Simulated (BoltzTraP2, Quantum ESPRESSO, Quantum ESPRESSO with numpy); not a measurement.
# Strain and the band edges of KF, part 2 of 2

What does a small strain do to the gap and valleys of KF? The cell was relaxed beforehand at this level; its volume lies 15.4 % under that of the starting entry.

Quantum ESPRESSO 7.5; DFT LDA, scalar-relativistic, plane waves, GBRV ultrasoft pseudopotentials.

So far. Step 6 (Ground state of the strained cell: uniform, -1 %): The run ends at a pressure of 1.36 GPa. Step 8 (Ground state of the strained cell: along z, +1 %): The run ends at a pressure of -0.86 GPa.

### Step 10. Ground state of the strained cell: along z, -1 %

The same strain reversed: the difference of the two runs gives the linear term.

The cell differs from the one that the last finished run ended in (c 3.114 → 3.052 Å).

scf.in

```
&control
   calculation = 'scf'
   prefix = 'x'
   outdir = './tmp'
   pseudo_dir = './pseudo'
   tprnfor = .true.
   tstress = .true.
/
&system
   ibrav = 0
   nat = 2
   ntyp = 2
   ecutwfc = 45.0
   ecutrho = 270.0
   occupations = 'fixed'
   nbnd = 10
/
&electrons
   conv_thr = 1.0d-10
   mixing_beta = 0.7
   electron_maxstep = 100
/
ATOMIC_SPECIES
 K      39.0983  K.upf
 F      18.9984  F.upf
CELL_PARAMETERS angstrom
     3.082856486    0.000000000    0.000000000
     0.000000000    3.082856486    0.000000000
     0.000000000    0.000000000    3.052027921
ATOMIC_POSITIONS crystal
 K      0.000000000   0.000000000   0.000000000
 F      0.500000000   0.500000000   0.500000000
K_POINTS automatic
 6 6 6 0 0 0
```

Command:

```sh
$ OMP_NUM_THREADS=1 mpirun -n 4 pw.x -nk 4 -in scf.in > scf.out
```

Output:

```text
[banner, memory and clock lines left out]
Program PWSCF v.7.5

     Message from routine setup:
     using ibrav=0 with symmetry is DISCOURAGED, use correct ibrav instead

     G-vector sticks info

     bravais-lattice index     =            0
     lattice parameter (alat)  =       5.8258  a.u.
     unit-cell volume          =     195.7455 (a.u.)^3
     number of atoms/cell      =            2
     number of atomic types    =            2
     number of electrons       =        16.00
[...]
atom    2 type  2   force =     0.00000000    0.00000000    0.00000000

     Total force =     0.000000     Total SCF correction =     0.000000

     Computing stress (Cartesian axis) and pressure

          total   stress  (Ry/bohr**3)                   (kbar)     P=        1.94
  -0.00000968   0.00000000   0.00000000           -1.42        0.00        0.00
   0.00000000  -0.00000968   0.00000000            0.00       -1.42        0.00
   0.00000000   0.00000000   0.00005896            0.00        0.00        8.67

     XML data file, charge density, pseudopotentials, collected wavefunctions
[key lines of the parts left out:]
!    total energy              =    -105.76273095 Ry
convergence has been achieved in  10 iterations
```

It took 2.5 s on 4 MPI ranks of Arm Neoverse V2, shared host; peak memory 0.4 GiB; 9.7 s of CPU time.

The run ends at a pressure of 0.19 GPa.

### Step 11. Strained cell: along z, -1 %

bands.in

```
&control
  verbosity = 'high'
   calculation = 'bands'
   prefix = 'x'
   outdir = './tmp'
   pseudo_dir = './pseudo'
/
&system
  nbnd = 14
   ibrav = 0
   nat = 2
   ntyp = 2
   ecutwfc = 45.0
   ecutrho = 270.0
   occupations = 'fixed'
/
&electrons
  diago_full_acc = .true.
  diago_thr_init = 1.0d-9
   conv_thr = 1.0d-10
   mixing_beta = 0.7
   electron_maxstep = 100
/
ATOMIC_SPECIES
 K      39.0983  K.upf
 F      18.9984  F.upf
CELL_PARAMETERS angstrom
     3.082856486    0.000000000    0.000000000
     0.000000000    3.082856486    0.000000000
     0.000000000    0.000000000    3.052027921
ATOMIC_POSITIONS crystal
 K      0.000000000   0.000000000   0.000000000
 F      0.500000000   0.500000000   0.500000000
K_POINTS crystal
 4
   0.000000000  0.000000000  0.000000000 1
   0.000000000  0.500000000  0.500000000 1
   0.500000000  0.000000000  0.500000000 1
   0.500000000  0.500000000  0.000000000 1
```

Command:

```sh
$ OMP_NUM_THREADS=1 mpirun -n 4 pw.x -nk 4 -in bands.in > bands.out
```

Output:

```text
[banner, memory and clock lines left out]
Program PWSCF v.7.5

     Atomic positions and unit cell read from directory:
     ./tmp/x.save/

     Message from routine setup:
     using ibrav=0 with symmetry is DISCOURAGED, use correct ibrav instead

     G-vector sticks info

     bravais-lattice index     =            0
     lattice parameter (alat)  =       5.8258  a.u.
     unit-cell volume          =     195.7455 (a.u.)^3
     number of atoms/cell      =            2
     number of atomic types    =            2
     number of electrons       =        16.00
[...]
11.1039  12.0571  12.0909  18.5581  18.6387  18.6387

          k = 0.0000 0.5000 0.5051 (  1016 PWs)   bands (ev):

   -21.9439 -14.7395  -6.6543  -6.5874  -5.0005   3.1701   3.1894   3.7961
    12.5337  13.2032  16.1984  16.2782  19.8274  19.8534

          k = 0.5000 0.0000 0.5051 (  1016 PWs)   bands (ev):

   -21.9439 -14.7395  -6.6543  -6.5874  -5.0005   3.1701   3.1894   3.7961
    12.5337  13.2032  16.1984  16.2782  19.8274  19.8534

          k = 0.5000 0.5000 0.0000 (   992 PWs)   bands (ev):

   -21.9623 -14.7500  -6.6097  -6.6097  -4.9759   3.1893   3.1893   3.8360
    12.6376  13.1617  16.3686  16.3686  19.7351  19.7351

     XML data file, pseudopotentials, collected wavefunctions
```

Elapsed: 0.95 s, on 4 MPI ranks; peak memory 0.4 GiB.

From the highest filled level of the list; bands 1 to 8 are filled. Levels at the listed points:

```tsv
k1	k2	k3	band 6 (eV)	band 7 (eV)	band 8 (eV)	band 9 (eV)	band 10 (eV)	band 11 (eV)
0	0	0	-0.0387	-0.0387	0	7.265	8.219	8.252
0	0.5	0.5	-0.6684	-0.649	-0.0424	8.695	9.365	12.36
0.5	0	0.5	-0.6684	-0.649	-0.0424	8.695	9.365	12.36
0.5	0.5	0	-0.6491	-0.6491	-0.0024	8.799	9.323	12.53
```

### Step 12. Ground state of the strained cell: shear along [111], +1 %

A shear along [111] gives the trigonal potential and C44.

The cell differs from the one that the last finished run ended in (c 3.052 → 3.083 Å, α 90.0 → 88.8°, β 90.0 → 88.8°, γ 90.0 → 88.8°).

scf.in, as its differences from that of step 10:

```diff
@@ -26,5 +26,5 @@
 CELL_PARAMETERS angstrom
-     3.082856486    0.000000000    0.000000000
-     0.000000000    3.082856486    0.000000000
-     0.000000000    0.000000000    3.052027921
+     3.082856486    0.030828565    0.030828565
+     0.030828565    3.082856486    0.030828565
+     0.030828565    0.030828565    3.082856486
 ATOMIC_POSITIONS crystal
```

Command:

```sh
$ OMP_NUM_THREADS=1 mpirun -n 4 pw.x -nk 4 -in scf.in > scf.out
```

Output:

```text
[banner, memory and clock lines left out]
Program PWSCF v.7.5

     Message from routine setup:
     using ibrav=0 with symmetry is DISCOURAGED, use correct ibrav instead

     G-vector sticks info

     bravais-lattice index     =            0
     lattice parameter (alat)  =       5.8263  a.u.
     unit-cell volume          =     197.6638 (a.u.)^3
     number of atoms/cell      =            2
     number of atomic types    =            2
     number of electrons       =        16.00
[...]
atom    2 type  2   force =     0.00000000   -0.00000000   -0.00000000

     Total force =     0.000000     Total SCF correction =     0.000000

     Computing stress (Cartesian axis) and pressure

          total   stress  (Ry/bohr**3)                   (kbar)     P=       -2.63
  -0.00001786  -0.00001899  -0.00001899           -2.63       -2.79       -2.79
  -0.00001899  -0.00001786  -0.00001899           -2.79       -2.63       -2.79
  -0.00001899  -0.00001899  -0.00001786           -2.79       -2.79       -2.63

     XML data file, charge density, pseudopotentials, collected wavefunctions
[key lines of the parts left out:]
!    total energy              =    -105.76270088 Ry
convergence has been achieved in  11 iterations
```

The job ended after 2.3 s (4 MPI ranks; peak memory 0.4 GiB).

The run ends at a pressure of -0.26 GPa.

### Step 13. Strained cell: shear along [111], +1 %

bands.in, as its differences from that of step 11:

```diff
@@ -27,5 +27,5 @@
 CELL_PARAMETERS angstrom
-     3.082856486    0.000000000    0.000000000
-     0.000000000    3.082856486    0.000000000
-     0.000000000    0.000000000    3.052027921
+     3.082856486    0.030828565    0.030828565
+     0.030828565    3.082856486    0.030828565
+     0.030828565    0.030828565    3.082856486
 ATOMIC_POSITIONS crystal
```

Command:

```sh
$ OMP_NUM_THREADS=1 mpirun -n 4 pw.x -nk 4 -in bands.in > bands.out
```

Output:

```text
[banner, memory and clock lines left out]
Program PWSCF v.7.5

     Atomic positions and unit cell read from directory:
     ./tmp/x.save/

     Message from routine setup:
     using ibrav=0 with symmetry is DISCOURAGED, use correct ibrav instead

     G-vector sticks info

     bravais-lattice index     =            0
     lattice parameter (alat)  =       5.8263  a.u.
     unit-cell volume          =     197.6638 (a.u.)^3
     number of atoms/cell      =            2
     number of atomic types    =            2
     number of electrons       =        16.00
[...]
10.9190  11.9797  11.9797  18.4195  18.4195  18.5174

          k =-0.0099 0.4952 0.4952 (  1012 PWs)   bands (ev):

   -22.0700 -14.8294  -6.7318  -6.6891  -5.1284   3.0660   3.1097   3.7141
    12.4454  13.0575  16.1290  16.1923  19.4278  19.7318

          k = 0.4952-0.0099 0.4952 (  1012 PWs)   bands (ev):

   -22.0700 -14.8294  -6.7318  -6.6891  -5.1284   3.0660   3.1097   3.7141
    12.4454  13.0575  16.1290  16.1923  19.4278  19.7318

          k = 0.4952 0.4952-0.0099 (  1012 PWs)   bands (ev):

   -22.0700 -14.8294  -6.7318  -6.6891  -5.1284   3.0660   3.1097   3.7141
    12.4454  13.0575  16.1290  16.1923  19.4278  19.7318

     XML data file, pseudopotentials, collected wavefunctions
```

The job ended after 0.94 s (4 MPI ranks; peak memory 0.4 GiB).

From the highest filled level of the list; bands 1 to 8 are filled. Levels at the listed points:

```tsv
k1	k2	k3	band 6 (eV)	band 7 (eV)	band 8 (eV)	band 9 (eV)	band 10 (eV)	band 11 (eV)
0	0	0	-0.0127	0	0	7.202	8.263	8.263
0	0.5	0.5	-0.6511	-0.6074	-0.003	8.728	9.34	12.41
0.5	0	0.5	-0.6511	-0.6074	-0.003	8.728	9.34	12.41
0.5	0.5	0	-0.6511	-0.6074	-0.003	8.728	9.34	12.41
```

### Step 14. Ground state of the strained cell: shear along [111], -1 %

The same strain reversed: the difference of the two runs gives the linear term.

The cell differs from the one that the last finished run ended in (α 88.8 → 91.1°, β 88.8 → 91.1°, γ 88.8 → 91.1°).

scf.in, as its differences from that of step 12:

```diff
@@ -26,5 +26,5 @@
 CELL_PARAMETERS angstrom
-     3.082856486    0.030828565    0.030828565
-     0.030828565    3.082856486    0.030828565
-     0.030828565    0.030828565    3.082856486
+     3.082856486   -0.030828565   -0.030828565
+    -0.030828565    3.082856486   -0.030828565
+    -0.030828565   -0.030828565    3.082856486
 ATOMIC_POSITIONS crystal
```

Command:

```sh
$ OMP_NUM_THREADS=1 mpirun -n 4 pw.x -nk 4 -in scf.in > scf.out
```

Output:

```text
[banner, memory and clock lines left out]
Program PWSCF v.7.5

     Message from routine setup:
     using ibrav=0 with symmetry is DISCOURAGED, use correct ibrav instead

     G-vector sticks info

     bravais-lattice index     =            0
     lattice parameter (alat)  =       5.8263  a.u.
     unit-cell volume          =     197.6630 (a.u.)^3
     number of atoms/cell      =            2
     number of atomic types    =            2
     number of electrons       =        16.00
[...]
atom    2 type  2   force =    -0.00000000   -0.00000000   -0.00000000

     Total force =     0.000000     Total SCF correction =     0.000000

     Computing stress (Cartesian axis) and pressure

          total   stress  (Ry/bohr**3)                   (kbar)     P=       -2.56
  -0.00001740   0.00002689   0.00002689           -2.56        3.96        3.96
   0.00002689  -0.00001740   0.00002689            3.96       -2.56        3.96
   0.00002689   0.00002689  -0.00001740            3.96        3.96       -2.56

     XML data file, charge density, pseudopotentials, collected wavefunctions
[key lines of the parts left out:]
!    total energy              =    -105.76266420 Ry
convergence has been achieved in  12 iterations
```

It took 2.5 s on 4 MPI ranks; peak memory 0.4 GiB; 9.5 s of CPU time.

The run ends at a pressure of -0.26 GPa.

### Step 15. Strained cell: shear along [111], -1 %

bands.in, as its differences from that of step 13:

```diff
@@ -27,5 +27,5 @@
 CELL_PARAMETERS angstrom
-     3.082856486    0.030828565    0.030828565
-     0.030828565    3.082856486    0.030828565
-     0.030828565    0.030828565    3.082856486
+     3.082856486   -0.030828565   -0.030828565
+    -0.030828565    3.082856486   -0.030828565
+    -0.030828565   -0.030828565    3.082856486
 ATOMIC_POSITIONS crystal
```

Command:

```sh
$ OMP_NUM_THREADS=1 mpirun -n 4 pw.x -nk 4 -in bands.in > bands.out
```

Output:

```text
[banner, memory and clock lines left out]
Program PWSCF v.7.5

     Atomic positions and unit cell read from directory:
     ./tmp/x.save/

     Message from routine setup:
     using ibrav=0 with symmetry is DISCOURAGED, use correct ibrav instead

     G-vector sticks info

     bravais-lattice index     =            0
     lattice parameter (alat)  =       5.8263  a.u.
     unit-cell volume          =     197.6630 (a.u.)^3
     number of atoms/cell      =            2
     number of atomic types    =            2
     number of electrons       =        16.00
[...]
10.9184  11.9799  11.9799  18.4070  18.4755  18.4755

          k = 0.0101 0.5052 0.5052 (  1006 PWs)   bands (ev):

   -22.0699 -14.8294  -6.7310  -6.6897  -5.1281   3.0630   3.1128   3.7145
    12.4478  13.0549  16.1139  16.2094  19.4306  19.7285

          k = 0.5052 0.0101 0.5052 (  1006 PWs)   bands (ev):

   -22.0699 -14.8294  -6.7310  -6.6897  -5.1281   3.0630   3.1128   3.7145
    12.4478  13.0549  16.1139  16.2094  19.4306  19.7285

          k = 0.5052 0.5052 0.0101 (  1006 PWs)   bands (ev):

   -22.0699 -14.8294  -6.7310  -6.6897  -5.1281   3.0630   3.1128   3.7145
    12.4478  13.0549  16.1139  16.2094  19.4306  19.7285

     XML data file, pseudopotentials, collected wavefunctions
```

It took 0.96 s on 4 MPI ranks; peak memory 0.4 GiB.

From the highest filled level of the list; bands 1 to 8 are filled. Levels at the listed points:

```tsv
k1	k2	k3	band 6 (eV)	band 7 (eV)	band 8 (eV)	band 9 (eV)	band 10 (eV)	band 11 (eV)
0	0	0	-0.0225	-0.0225	0	7.19	8.252	8.252
0	0.5	0.5	-0.665	-0.6152	-0.0135	8.72	9.327	12.39
0.5	0	0.5	-0.665	-0.6152	-0.0135	8.72	9.327	12.39
0.5	0.5	0	-0.665	-0.6152	-0.0135	8.72	9.327	12.39
```

### Step 16. Deformation potentials

Levels of different cells share no zero. Differences between bands need none; single edges are taken against the potential at the nuclei.

This step: DFT LDA, scalar-relativistic, plane waves, GBRV ultrasoft pseudopotentials (Quantum ESPRESSO with numpy post-processing).

Numbers from this step:

- bulk modulus: 52.7 GPa
- conduction volume potential: -7.191 eV, from the electrostatic potential at the nuclei
- valence volume potential: 1.719 eV, from the electrostatic potential at the nuclei
- C11: 118.7 GPa
- C12: 19.6 GPa
- C44: 16.9 GPa
- effective acoustic potentials: 7.19 eV, electrons, as the scattering model takes them: the volume part, with a shear part where a uniaxial potential or b and d were obtained; below cubic symmetry the r.m.s. over the strain directions that were run, each counted once
- volume deformation potential of the gap: -8.91 eV, dE_gap/dlnV
- pressure coefficient of the gap: 169.1 meV/GPa

Central differences at +-0.01; hydro per unit volume strain; trig: xy = yz = xz; mean over a degenerate set; potential at the nuclei: smooth potential under a Gaussian of 0.2 Å, mean over atoms; neither reference gives absolute potentials. Deformation, by row:

```tsv
strain	band	point	kx (Å⁻¹)	ky (Å⁻¹)	kz (Å⁻¹)	dE/d(strain), from the electrostatic potential at the nuclei (eV)	the same from the deepest semicore band (eV)	lowest branch less the mean (eV)	highest branch less the mean (eV)
hydro	conduction	Γ	0	0	0	-7.191	-	-	-
hydro	valence	M	0	-1.019	-1.019	1.719	-	-	-
zz	conduction	Γ	0	0	0	-7.185	-	-	-
zz	valence	M	0	-1.019	-1.019	3.022	-	-	-
zz	valence	M	-1.019	-1.019	0	-0.889	-	-	-
trig	conduction	Γ	0	0	0	0.04	-	-	-
trig	valence	M	0	-1.019	-1.019	-0.011	-	-	-
```

One per cent more volume, by uniform scaling, moves the gap of 7.21 eV by -89 meV.

### Step 17. What came out

| Property | Result |
| --- | --- |
| bulk modulus | 52.7 GPa |
| conduction volume potential | -7.191 eV, from the electrostatic potential at the nuclei |
| valence volume potential | 1.719 eV, from the electrostatic potential at the nuclei |
| C11 | 118.7 GPa |
| C12 | 19.6 GPa |
| C44 | 16.9 GPa |
| effective acoustic potentials | 7.19 eV, electrons, as the scattering model takes them: the volume part, with a shear part where a uniaxial potential or b and d were obtained; below cubic symmetry the r.m.s. over the strain directions that were run, each counted once |
| volume deformation potential of the gap | -8.91 eV, dE_gap/dlnV |
| pressure coefficient of the gap | 169.1 meV/GPa |

In words: The gap changes by -8.91 eV per unit of uniform volume strain, and by 169 meV per GPa of hydrostatic pressure. Uniform shrinking of the cell opens the gap. Differences between bands need no reference. Shifts of a single edge depend on the reference, and the one used here is not absolute.

[Launcher and loader lines and one remark on files are left out of these logs.]

[Logs are printed without paths, hosts, clocks, repeated set-up lines and the standing remarks that a program may print on its own settings, such as how far it seeks lower states.]

[Hosts, paths, dates, database ids (printed as entryN), source tags and the programs' standing remarks are cut or masked in the printed files.]
